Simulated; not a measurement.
# Static permittivity of expanded zinc-blende AlN and the equivalent oxide thickness of a film

A gate insulator is judged by the capacitance it gives at a certain thickness, so its static permittivity matters, and so does any change of that permittivity with strain. For cubic, zinc-blende AlN the problem reads: how does the lattice part $\varepsilon_0-\varepsilon_\infty$ grow as the crystal expands, what static permittivity follows at 6 % expansion, and what does the change mean for the equivalent oxide thickness (EOT) of a film? The static permittivity computed at 6 % is held back as a test; the optical one from the same run is used.

| quantity | symbol | value | unit | origin |
| --- | --- | --- | --- | --- |
| expansion of the withheld run | $X^*$ | 6 | % | imposed in the run |
| optical permittivity there | $\varepsilon_\infty^*$ | 4.647 | – | computed [1] |
| static permittivity at rest | $\varepsilon_0(V_0)$ | 8.357 | – | computed [1] |
| film thickness | $t$ | 4 | nm | chosen condition |
| interfacial SiO₂ | $t_i$ | 0.8 | nm | chosen condition |
| reference permittivity in the definition of the equivalent oxide thickness (that of thermal SiO₂) | $\kappa_{\rm SiO_2}$ | 3.9 | – | chosen condition: the customary reference value, no measurement cited |

[1] Computed: unnamed code, plane waves and PAW, LDA, linear response at the zone centre, on cells relaxed at the same level.

The starting structure came from the Materials Project. The strained cells are the relaxed cell scaled uniformly; symmetry leaves no atomic position free in zinc-blende.

## A student's solution

*The lattice part varies as $1/(V\omega^2)$. Expansion softens the lattice, so I would fit a straight line to $1/(\varepsilon_0-\varepsilon_\infty)$ and read it at 6 %.*

*For the film at rest, the gate field polarises the crystal through its electrons, so I use the optical permittivity:*

$$\mathrm{EOT}_0=0.8000+\frac{4.000\times3.900}{4.647}=4.16\ \text{nm}$$

*The AlN film is therefore only slightly better than the same thickness of SiO₂.*

## Tutor's comments: ions follow a gate field

The plan for the fit is sound, but the thickness is wrong. A gate works at gigahertz frequencies or below, while the optical lattice vibrations lie in the terahertz range. The ions therefore follow the field, and the film responds with $\varepsilon_0$.

The symbol could have given the warning: $\varepsilon_\infty$ is the square of the refractive index and belongs to optics. The solution also sets out to find how the lattice part grows, then uses a permittivity that has no lattice part. A smaller slip is that 4.647 belongs to the expanded crystal, not to the crystal at rest.

## The lattice part from the energy in a field

Take a field $E$ along a cubic axis, in Gaussian units. To second order, the energy of a primitive cell of volume $V$ is

$$F=\tfrac12\sum_{ij}\Phi_{ij}u_iu_j-eE\sum_i Z_iu_i-\frac{V(\varepsilon_\infty-1)}{8\pi}E^2 ,$$

with ionic displacements $u_i$, Born charges $Z_i$ and force constants $\Phi_{ij}$ at zero macroscopic field. This is the harmonic approximation at fixed cell shape. Normal coordinates, $u_i=\sum_m e_{im}q_m/\sqrt{M_i}$, separate the modes:

$$F=\sum_m\left(\tfrac12\omega_m^2q_m^2-eE\tilde Z_mq_m\right)-\frac{V(\varepsilon_\infty-1)}{8\pi}E^2,\qquad \tilde Z_m=\sum_i\frac{Z_ie_{im}}{\sqrt{M_i}} .$$

In a static field each coordinate settles at $q_m=eE\tilde Z_m/\omega_m^2$. The polarisation is $P=-(1/V)\,\partial F/\partial E$, and $\varepsilon_0=1+4\pi P/E$ gives

$$\varepsilon_0-\varepsilon_\infty=\frac{4\pi e^2}{V}\sum_m\frac{\tilde Z_m^2}{\omega_m^2}.$$

Zinc-blende has two atoms per cell, with charges $Z$ and $-Z$. Uniform translation carries no dipole and drops out. The one optical mode along the field has

$$\tilde Z=Z\,\frac{M_{\rm Al}+M_{\rm N}}{\sqrt{(M_{\rm Al}+M_{\rm N})M_{\rm Al}M_{\rm N}}}=\frac{Z}{\sqrt\mu},\qquad \frac1\mu=\frac1{M_{\rm Al}}+\frac1{M_{\rm N}} .$$

The sum thus has a single term, and

$$Y\equiv\frac{1}{\varepsilon_0-\varepsilon_\infty}=\frac{V\mu\,\omega_{\rm TO}^2}{4\pi e^2Z^2}.$$

## Why the inverse is nearly straight

Now treat the ions as rigid charges, a rough picture for a partly covalent crystal. A relative displacement $r$ produces $P=Zer/V$, and at a cubic site the Lorentz field $4\pi P/3$ pulls the ions further apart. With a short-range force constant $k$,

$$\mu\omega_{\rm TO}^2=k-\frac{4\pi e^2Z^2}{3V},\qquad Y=\frac{Vk}{4\pi e^2Z^2}-\frac13 .$$

Electronic polarisability changes the constant but not the argument. Let $k\propto V^{-g}$ with $g>1$, and let $X=V/V_0-1$. At fixed $Z$,

$$Vk=V_0k_0\left[1-(g-1)X+\tfrac12g(g-1)X^2+\dots\right].$$

To first order $Y$ falls linearly, and it would vanish where the mode went soft. The second-order term is positive, so the true curve bends upwards from the line.

## Fitting the line

Static and optical permittivity; X = V/V₀ − 1, Y = 1/(ε₀ − ε∞); u = X less its mean, w = Y less its mean; the sums of the last two columns are S_xx and S_xy (computed: unnamed code, plane waves and PAW, LDA, linear response at the zone centre, on cells relaxed at the same level):

| ε₀ | ε∞ | X (%) | Y | u | w | u² | u·w |
| --- | --- | --- | --- | --- | --- | --- | --- |
| 8.003 | 4.476 | −4.0 | 0.28358 | −3.00 | 0.016176 | 9.000 | −0.04853 |
| 8.176 | 4.507 | −2.0 | 0.27253 | −1.00 | 0.005126 | 1.000 | −0.00513 |
| 8.265 | 4.523 | −1.0 | 0.26718 | 0.00 | −0.000224 | 0.000 | 0.00000 |
| 8.357 | 4.539 | 0.0 | 0.26194 | 1.00 | −0.005464 | 1.000 | −0.00546 |
| 8.545 | 4.573 | 2.0 | 0.25179 | 3.00 | −0.015614 | 9.000 | −0.04684 |
| sum |  | −5.0 | 1.33702 |  |  | 20.000 | −0.10596 |
| mean |  | −1.00 | 0.267404 |  |  |  |  |

Minimising $\sum(Y-a-bX)^2$ with respect to $a$ gives $a=\bar Y-b\bar X$. Minimising with respect to $b$ then gives $b=S_{xy}/S_{xx}$, where the sums are taken over deviations from the means:

$$b=\frac{-0.10596}{20.000}=-0.005298\ \text{per \%}$$

$$a=0.267404-(-0.005298)\times(-1.00)=0.262106$$

This line reaches zero only near 50 % expansion, far outside its range. The mode in AlN is stiff, and that crossing predicts no instability.

At $X^*=6\,\%$,

$$Y^*=0.262106+(-0.005298)\times6.000=0.2303$$

$$\varepsilon_0^*=\varepsilon_\infty^*+\frac1{Y^*}=4.647+\frac1{0.2303}=8.989$$

For contrast, a straight line in $\varepsilon_0$ itself, with its slope from the rows at −2 % and +2 %, gives

$$\varepsilon_{0,\rm lin}^*=8.357+\frac{8.545-8.176}{4}\times6.000=8.910$$

## Layers in series

A layer of thickness $t_j$ and permittivity $\kappa_j$ has inverse capacitance per area $4\pi t_j/\kappa_j$, and in series these add. The EOT is the thickness of SiO₂ with the same total:

$$\frac{\mathrm{EOT}}{\kappa_{\rm SiO_2}}=\frac{t_i}{\kappa_{\rm SiO_2}}+\frac t\kappa
\quad\Rightarrow\quad
\mathrm{EOT}=t_i+t\,\frac{\kappa_{\rm SiO_2}}{\kappa}.$$

With the static permittivity in place of the student's optical one, the film at rest and the expanded film have

$$\mathrm{EOT}_0=0.8000+\frac{4.000\times3.900}{8.357}=2.67\ \text{nm}$$

$$\mathrm{EOT}^*=0.8000+\frac{4.000\times3.900}{8.989}=2.54\ \text{nm}$$

At equal film thickness, the expansion lowers the EOT by 0.13 nm.

## What the withheld calculation shows

| quantity | this estimate | held against | unit | estimate less reference |
| --- | --- | --- | --- | --- |
| static permittivity, inverse law | 8.989 | 8.945 (a) | – | +0.044 (+0.5 %) |
| static permittivity, linear law | 8.910 | 8.945 (a) | – | −0.035 (−0.4 %) |

(a) Full calculation of the withheld run, as in [1].

The reference is a full linear-response calculation in the same LDA, so it tests the extrapolation and not the LDA. The inverse law was also given $\varepsilon_\infty^*$ from the withheld run, so only its lattice part is tested. That part rises from about 3.8 at rest to about 4.3, by the line and in the full calculation alike; the line is about 1 % too high.

The plain straight line does slightly better without that help, so this case gives no reason to prefer the inverse law. The two slopes come from different rows, however, so the small difference between the misses means little. The two laws err on opposite sides because both $\varepsilon_0$ and $Y$ curve upwards with volume: a line in $\varepsilon_0$ falls short, while a line in $Y$ makes the lattice part too large.

The table shows that the bend is large enough to explain the overshoot. Between its first two rows $Y$ falls by about 0.0055 per %, and between its last two by about 0.0051. If this easing continues, $Y^*$ lies about 0.0025 above the line, which lowers $\varepsilon_0^*$ by about 0.05, the size of the miss.

The growth itself comes from mode softening. The Born charge changes by less than one per cent up to the withheld volume, and the larger cell alone would reduce the lattice part.

## What limits the accuracy

For the permittivity at 6 %, the limiting input is the slope $b$, fitted mostly to compressed crystals and carried 7 % beyond their mean volume. Since $\delta\varepsilon_0^*=-\delta Y^*/Y^{*2}$, making the slope 5 % less steep about the mean point lowers $\varepsilon_0^*$ by roughly 0.035.

For the EOT, the AlN term scales as $t/\kappa$, while an error in $t_i$ enters in full. An LDA error of a few per cent in $\kappa$ would move each EOT by several hundredths of a nanometre; if it is common to both volumes, it largely cancels in their difference. A real film is polycrystalline or amorphous and clamped to its substrate, so it does not expand equally in all directions. The thicknesses rest on computed permittivities alone; they show the size of the effect and are not a design rule.

Measured cost of this study's runs, whether or not they are used above (LDA, AlN, 2 atoms, cutoff 420 eV), all on 4 threads of AMD EPYC 7B13 (Zen 3), shared host:

| run | k-mesh | runs | wall time |
| --- | --- | --- | --- |
| cell relaxation | 10×10×10 | 1 | 1.3 s |
| cell relaxation | 12×12×12 | 1 | 1.5 s |
| DFPT phonons and Raman tensors | 12×12×12 | 1 | 25 s |
| SCF | 12×12×12 | 9 | 0.42 to 0.48 s each |
| DFPT phonons | 12×12×12 | 9 | 4.3 to 5 s each |
